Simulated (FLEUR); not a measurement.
# FeP: which magnetic order is lowest, part 2 of 3

Does FeP prefer parallel or opposed moments?

FLEUR MaX-R8.1; PBE; all-electron FLAPW, Dirac cores, scalar-relativistic bands.

So far. Step 2 (Order 1, typed as ferro ++++): After 28 cycles the largest moment stands at 0.472 μB.

## 3. Order 2, typed as antiferro +-+-

Another pattern of signs weighs the neighbour shells otherwise.

The input, inp.xml:

```
<?xml version="1.0" encoding="UTF-8" standalone="no"?>
<fleurInput fleurInputVersion="0.39">
   <comment>
      FeP
   </comment>
   <calculationSetup>
      <cutoffs Kmax="4.4" Gmax="13.2" GmaxXC="13.2" numbands="0"/>
      <scfLoop itmax="90" minDistance="0.00002" maxIterBroyd="15" imix="Anderson" alpha="0.05" precondParam="0.0" spinf="2.0" sdNocoIR="T"/>
      <coreElectrons ctail="T" frcor="F" kcrel="0" coretail_lmax="0"/>
      <xcFunctional name="pbe" relativisticCorrections="F"/>
      <magnetism jspins="2"/>
      <soc l_soc="F" theta="0.0" phi="0.0" spav="F"/>
      <expertModes spex="0" secvar="F"/>
      <geometryOptimization l_f="F" forcealpha="1.0" forcemix="BFGS" epsdisp="0.00001" epsforce="0.00001"/>
      <ldaU l_linMix="F" mixParam="0.05" spinf="1.0"/>
   </calculationSetup>
   <cell>
      <bzIntegration valenceElectrons="84.0" mode="hist" fermiSmearingEnergy="0.00183747">
         <kPointListSelection listName="default-1"/>
         <xi:include xmlns:xi="http://www.w3.org/2001/XInclude" href="kpts.xml"> </xi:include>
      </bzIntegration>
      <xi:include xmlns:xi="http://www.w3.org/2001/XInclude" href="sym.xml"> </xi:include>
      <bulkLattice scale="1.0">
         <bravaisMatrix>
            <row-1>    9.8020094083002007     0.0000000000000000     0.0000000000000000</row-1>
            <row-2>    0.0000000000000000     5.8449229033877996     0.0000000000000000</row-2>
            <row-3>    0.0000000000000000     0.0000000000000000    10.9471834398077998</row-3>
         </bravaisMatrix>
      </bulkLattice>
   </cell>
   <atomSpecies>
      <species name="Iron (Fe) 2.800" element="Fe" atomicNumber="26">
         <mtSphere radius="2.45" gridPoints="811" logIncrement="0.015"/>
         <atomicCutoffs lmax="10" lnonsphr="8"/>
         <electronConfig flipSpins="F">
            <coreConfig>(1s1/2) (2s1/2) (2p1/2) (2p3/2)</coreConfig>
            <valenceConfig>(3s1/2) (3p1/2) (3p3/2) (4s1/2) (3d3/2) (3d5/2)</valenceConfig>
            <stateOccupation state="(3d3/2)" spinUp="1.4" spinDown="1.0"/>
            <stateOccupation state="(3d5/2)" spinUp="3.0" spinDown="0.6"/>
         </electronConfig>
         <energyParameters s="4" p="4" d="3" f="4"/>
         <lo type="SCLO" l="0" n="3" eDeriv="0"/>
         <lo type="SCLO" l="1" n="3" eDeriv="0"/>
      </species>
      <species name="Iron (Fe) -2.800" element="Fe" atomicNumber="26">
         <mtSphere radius="2.45" gridPoints="811" logIncrement="0.015"/>
         <atomicCutoffs lmax="10" lnonsphr="8"/>
         <electronConfig flipSpins="F">
            <coreConfig>(1s1/2) (2s1/2) (2p1/2) (2p3/2)</coreConfig>
            <valenceConfig>(3s1/2) (3p1/2) (3p3/2) (4s1/2) (3d3/2) (3d5/2)</valenceConfig>
            <stateOccupation state="(3d3/2)" spinUp="1.0" spinDown="1.4"/>
            <stateOccupation state="(3d5/2)" spinUp="0.6" spinDown="3.0"/>
         </electronConfig>
         <energyParameters s="4" p="4" d="3" f="4"/>
         <lo type="SCLO" l="0" n="3" eDeriv="0"/>
         <lo type="SCLO" l="1" n="3" eDeriv="0"/>
      </species>
      <species name="Phosphorous (P)" element="P" atomicNumber="15">
         <mtSphere radius="1.65" gridPoints="547" logIncrement="0.021"/>
         <atomicCutoffs lmax="6" lnonsphr="4"/>
         <electronConfig flipSpins="F">
            <coreConfig>(1s1/2) (2s1/2) (2p1/2) (2p3/2)</coreConfig>
            <valenceConfig>(3s1/2) (3p1/2) (3p3/2)</valenceConfig>
            <stateOccupation state="(3p1/2)" spinUp="0.500000" spinDown="0.500000"/>
            <stateOccupation state="(3p3/2)" spinUp="1.000000" spinDown="1.000000"/>
         </electronConfig>
         <energyParameters s="3" p="3" d="3" f="4"/>
      </species>
   </atomSpecies>
   <atomGroups>
      <atomGroup species="Iron (Fe) 2.800">
         <relPos label="                   1">-.0050000000 -1.000/4.000 1.000/5.000</relPos>
         <relPos label="                   3">-.4950000000 1.000/4.000 -3.000/10.000</relPos>
         <force calculate="T" relaxXYZ="TTT"/>
      </atomGroup>
      <atomGroup species="Iron (Fe) -2.800">
         <relPos label="                   2">.0050000000 1.000/4.000 -1.000/5.000</relPos>
         <relPos label="                   4">.4950000000 -1.000/4.000 3.000/10.000</relPos>
         <force calculate="T" relaxXYZ="TTT"/>
      </atomGroup>
      <atomGroup species="Phosphorous (P)">
         <relPos label="                   5">-.1900000000 -1.000/4.000 -.4300000000</relPos>
         <relPos label="                   7">-.3100000000 1.000/4.000 .0700000000</relPos>
         <force calculate="T" relaxXYZ="TTT"/>
      </atomGroup>
      <atomGroup species="Phosphorous (P)">
         <relPos label="                   6">.1900000000 1.000/4.000 .4300000000</relPos>
         <relPos label="                   8">.3100000000 -1.000/4.000 -.0700000000</relPos>
         <force calculate="T" relaxXYZ="TTT"/>
      </atomGroup>
   </atomGroups>
   <output dos="F" band="F" slice="F">
      <bandDOS minEnergy="-.5*Htr" maxEnergy="0.5*Htr" sigma="0.015" storeEVData="T"/>
      <plotting iplot="0" polar="F">
         <plot TwoD="T" vec1="  1.0  0.0  0.0" vec2="  0.0  1.0  0.0" vec3="  0.0  0.0  1.0" zero="  0.0  0.0  0.0" file="plot"/>
      </plotting>
      <moessbauerParams electricFieldGradient="F" isomerShift="F" coreHyperfine="F" valenceHyperfine="F"/>
   </output>
</fleurInput>
```

The input, crystal.txt:

```
FeP
&input film=F cartesian=F /
5.18700000000  0.00000000000  0.00000000000
0.00000000000  3.09300000000  0.00000000000
0.00000000000  0.00000000000  5.79300000000
1.8897261246
1.0 1.0 1.0

8
26 0.99500000000  0.75000000000  0.20000000000 : 2.800
26 0.00500000000  0.25000000000  0.80000000000 : -2.800
26 0.50500000000  0.25000000000  0.70000000000 : 2.800
26 0.49500000000  0.75000000000  0.30000000000 : -2.800
15 0.81000000000  0.75000000000  0.57000000000
15 0.19000000000  0.25000000000  0.43000000000
15 0.69000000000  0.25000000000  0.07000000000
15 0.31000000000  0.75000000000  0.93000000000

&kpt div1=8 div2=12 div3=6 gamma=T /
```

Started as:

```
OMP_NUM_THREADS=1 inpgen -f crystal.txt > inpgen.log  # inp.xml is then edited as shown
OMP_NUM_THREADS=1 mpirun -n 8 fleur_MPI > fleur.log
```

What it wrote:

```text
[banner, memory and clock lines left out]
Welcome to FLEUR        (www.flapw.de)
      MaX-Release 8.1          (www.max-centre.eu)

 ========== k-point set info ==========
 Selected k-point list: default-1
 k-point list type: mesh
 0 x 0 x 0
 Number of k points: 144

 ------------Calculation Setup---------------------------
 Number of PE/node        :            8
 Number of OMP-threads    :            1
 k-points in parallel     :            8
 pe's per k-point         :            1
 No of k-point loops      :           18
 Eigenvalue solver        :       lapack
 Number of basis functions:          972
 Approximate size of matrices (H+S) per k-point:         0.028 GB
 Iteration:     1   Distance:      23.87039819 me/bohr^3
 Iteration:     2   Distance:      22.92886895 me/bohr^3
 Iteration:     3   Distance:      13.87652673 me/bohr^3
 Iteration:     4   Distance:       5.73405807 me/bohr^3
 Iteration:     5   Distance:       7.65366659 me/bohr^3
 Iteration:     6   Distance:       5.57860572 me/bohr^3
 Iteration:     7   Distance:       5.54210915 me/bohr^3
 Iteration:     8   Distance:       3.09973073 me/bohr^3
 Iteration:     9   Distance:       1.77396259 me/bohr^3
 Iteration:    10   Distance:       1.24946530 me/bohr^3
[... 13 iterations left out ...]
 Iteration:    24   Distance:       0.00082248 me/bohr^3
 Iteration:    25   Distance:       0.00081920 me/bohr^3
 Iteration:    26   Distance:       0.00036670 me/bohr^3
 Iteration:    27   Distance:       0.00015219 me/bohr^3
 Iteration:    28   Distance:       0.00005512 me/bohr^3
 Iteration:    29   Distance:       0.00004539 me/bohr^3
 Iteration:    30   Distance:       0.00004386 me/bohr^3
 Iteration:    31   Distance:       0.00004085 me/bohr^3
 Iteration:    32   Distance:       0.00003334 me/bohr^3
 Iteration:    33   Distance:       0.00001403 me/bohr^3

 ********************************************************************
 Run finished successfully
 Stop message:
   all done
 ********************************************************************

--- out.xml (last complete iteration) ---
<iteration numberForCurrentRun="   33" overallNumber="   33">
         [... left out ...]
         <bandgap value="0.0000046576" units="eV"/>
         <sumValenceSingleParticleEnergies value="-43.5188131947" units="Htr"/>
         <FermiEnergy value="0.4392810371" units="Htr"/>
         <valenceDensity>
            <mtCharges spin="1">
               <mtCharge atomType="1" total="8.2619704" s="1.2256042" p="3.3271222" d="3.6712306" f="0.0300374"/>
               <mtCharge atomType="2" total="7.5132149" s="1.2156717" p="3.3187453" d="2.9408244" f="0.0296927"/>
               <mtCharge atomType="3" total="0.8493254" s="0.3549230" p="0.4526269" d="0.0396037" f="0.0019337"/>
               <mtCharge atomType="4" total="0.8489233" s="0.3532702" p="0.4536754" d="0.0397644" f="0.0019680"/>
            </mtCharges>
            <mtCharges spin="2">
               <mtCharge atomType="1" total="7.5132170" s="1.2156719" p="3.3187455" d="2.9408262" f="0.0296926"/>
               <mtCharge atomType="2" total="8.2619716" s="1.2256044" p="3.3271224" d="3.6712316" f="0.0300374"/>
               <mtCharge atomType="3" total="0.8489222" s="0.3532700" p="0.4536745" d="0.0397643" f="0.0019681"/>
               <mtCharge atomType="4" total="0.8493248" s="0.3549230" p="0.4526264" d="0.0396036" f="0.0019337"/>
            </mtCharges>
            <spinDependentCharge spin="1" total="41.9999986" interstitial="7.0531307" mtSpheres="34.9468679"/>
            <spinDependentCharge spin="2" total="42.0000014" interstitial="7.0531300" mtSpheres="34.9468714"/>
            <totalCharge value="84.0000000000"/>
         </valenceDensity>
         [... left out ...]
         <magneticMomentsInMTSpheres units="muBohr">
            <globalMagMoment atomType="1" vec="0.00000   0.00000   0.74875"/>
            <localMagMoment atomType="1" vec="0.00000   0.00000   0.74875"/>
            <globalMagMoment atomType="2" vec="0.00000   0.00000  -0.74876"/>
            <localMagMoment atomType="2" vec="0.00000   0.00000  -0.74876"/>
            <globalMagMoment atomType="3" vec="0.00000   0.00000   0.00040"/>
            <localMagMoment atomType="3" vec="0.00000   0.00000   0.00040"/>
            <globalMagMoment atomType="4" vec="0.00000   0.00000  -0.00040"/>
            <localMagMoment atomType="4" vec="0.00000   0.00000  -0.00040"/>
         </magneticMomentsInMTSpheres>
         [... left out ...]
         <totalEnergy value="    -6459.8000937666" units="Htr">
            <sumOfEigenvalues value="    -3678.5167340584">
               <coreElectrons value="-3634.9979208638"/>
               <valenceElectrons value="-43.5188131947"/>
            </sumOfEigenvalues>
            <densityCoulombPotentialIntegral value="-9801.5777333058"/>
            <densityEffectivePotentialIntegral value="-10212.4486659213"/>
            <chargeDenXCDenIntegral value="-316.9348035227"/>
            <FockExchangeEnergyValence value="0.0000000000"/>
            <FockExchangeEnergyCore value="0.0000000000"/>
         [... left out ...]
            <tkbTimesEntropy value="0.0006006263"/>
            <freeEnergy value="-6459.8006943930"/>
            <extrapolationTo0K value="-6459.8003940798"/>
         </totalEnergy>
         <densityConvergence units="me/bohr^3">
            <chargeDensity spin="1" distance="0.0000086951"/>
            <chargeDensity spin="2" distance="0.0000086791"/>
            <overallChargeDensity distance="0.0000102523"/>
            <spinDensity distance="0.0000140268"/>
         </densityConvergence>
      </iteration>
```

The job ended after 42 min (8 MPI ranks of Arm Neoverse N1, shared host; peak memory 1.4 GiB).

Spin moment in the muffin-tin sphere by atom:

| atom | spin moment in the muffin-tin sphere (μB) |
| --- | --- |
| Fe1 | 0.749 |
| Fe2 | -0.749 |
| Fe3 | 0.749 |
| Fe4 | -0.749 |
| P5 | 0.000 |
| P6 | 0.000 |
| P7 | 0.000 |
| P8 | 0.000 |

This step gave:

```
free energy                                                       : -175780.1318 eV
program's band gap on this mesh (in a metal only a level spacing) : 4.66e-6 eV
magnetization                                                     : 0 μB
final state                                                       : antiferromagnetic
```

It lies 18.5 meV a seeded atom under the first start, and its largest moment is 0.749 μB against 0.472 μB.

## 4. The states side by side

Free energies are divided by the number of seeded atoms.

Orders:

| start | final state | typed order kept | energy over the lowest (meV a seeded atom) | largest sphere moment (μB) | net moment (μB a primitive cell) | mesh matched | CPU time (s) |
| --- | --- | --- | --- | --- | --- | --- | --- |
| ferro ++++ | ferromagnetic | yes | 18.53 | 0.4723 | 1.722 | yes | 7314 |
| antiferro +-+- | antiferromagnetic | yes | 0 | 0.7488 | 0 | yes | 19938 |

(Continued in part 3 of 3.)

[Logs and program files are shortened in this print: banners, set-up blocks, solver, clock and traceback lines can be left out without a mark of their own.]

[Logs are printed without paths, hosts, clocks, repeated set-up lines and the standing remarks that a program may print on its own settings, such as how far it seeks lower states.]

[Hosts, paths, dates, database ids (printed as entryN), source tags and the programs' standing remarks are cut or masked in the printed files.]

[Where a cell is said to come from a database of computed structures, the database is the Materials Project.]
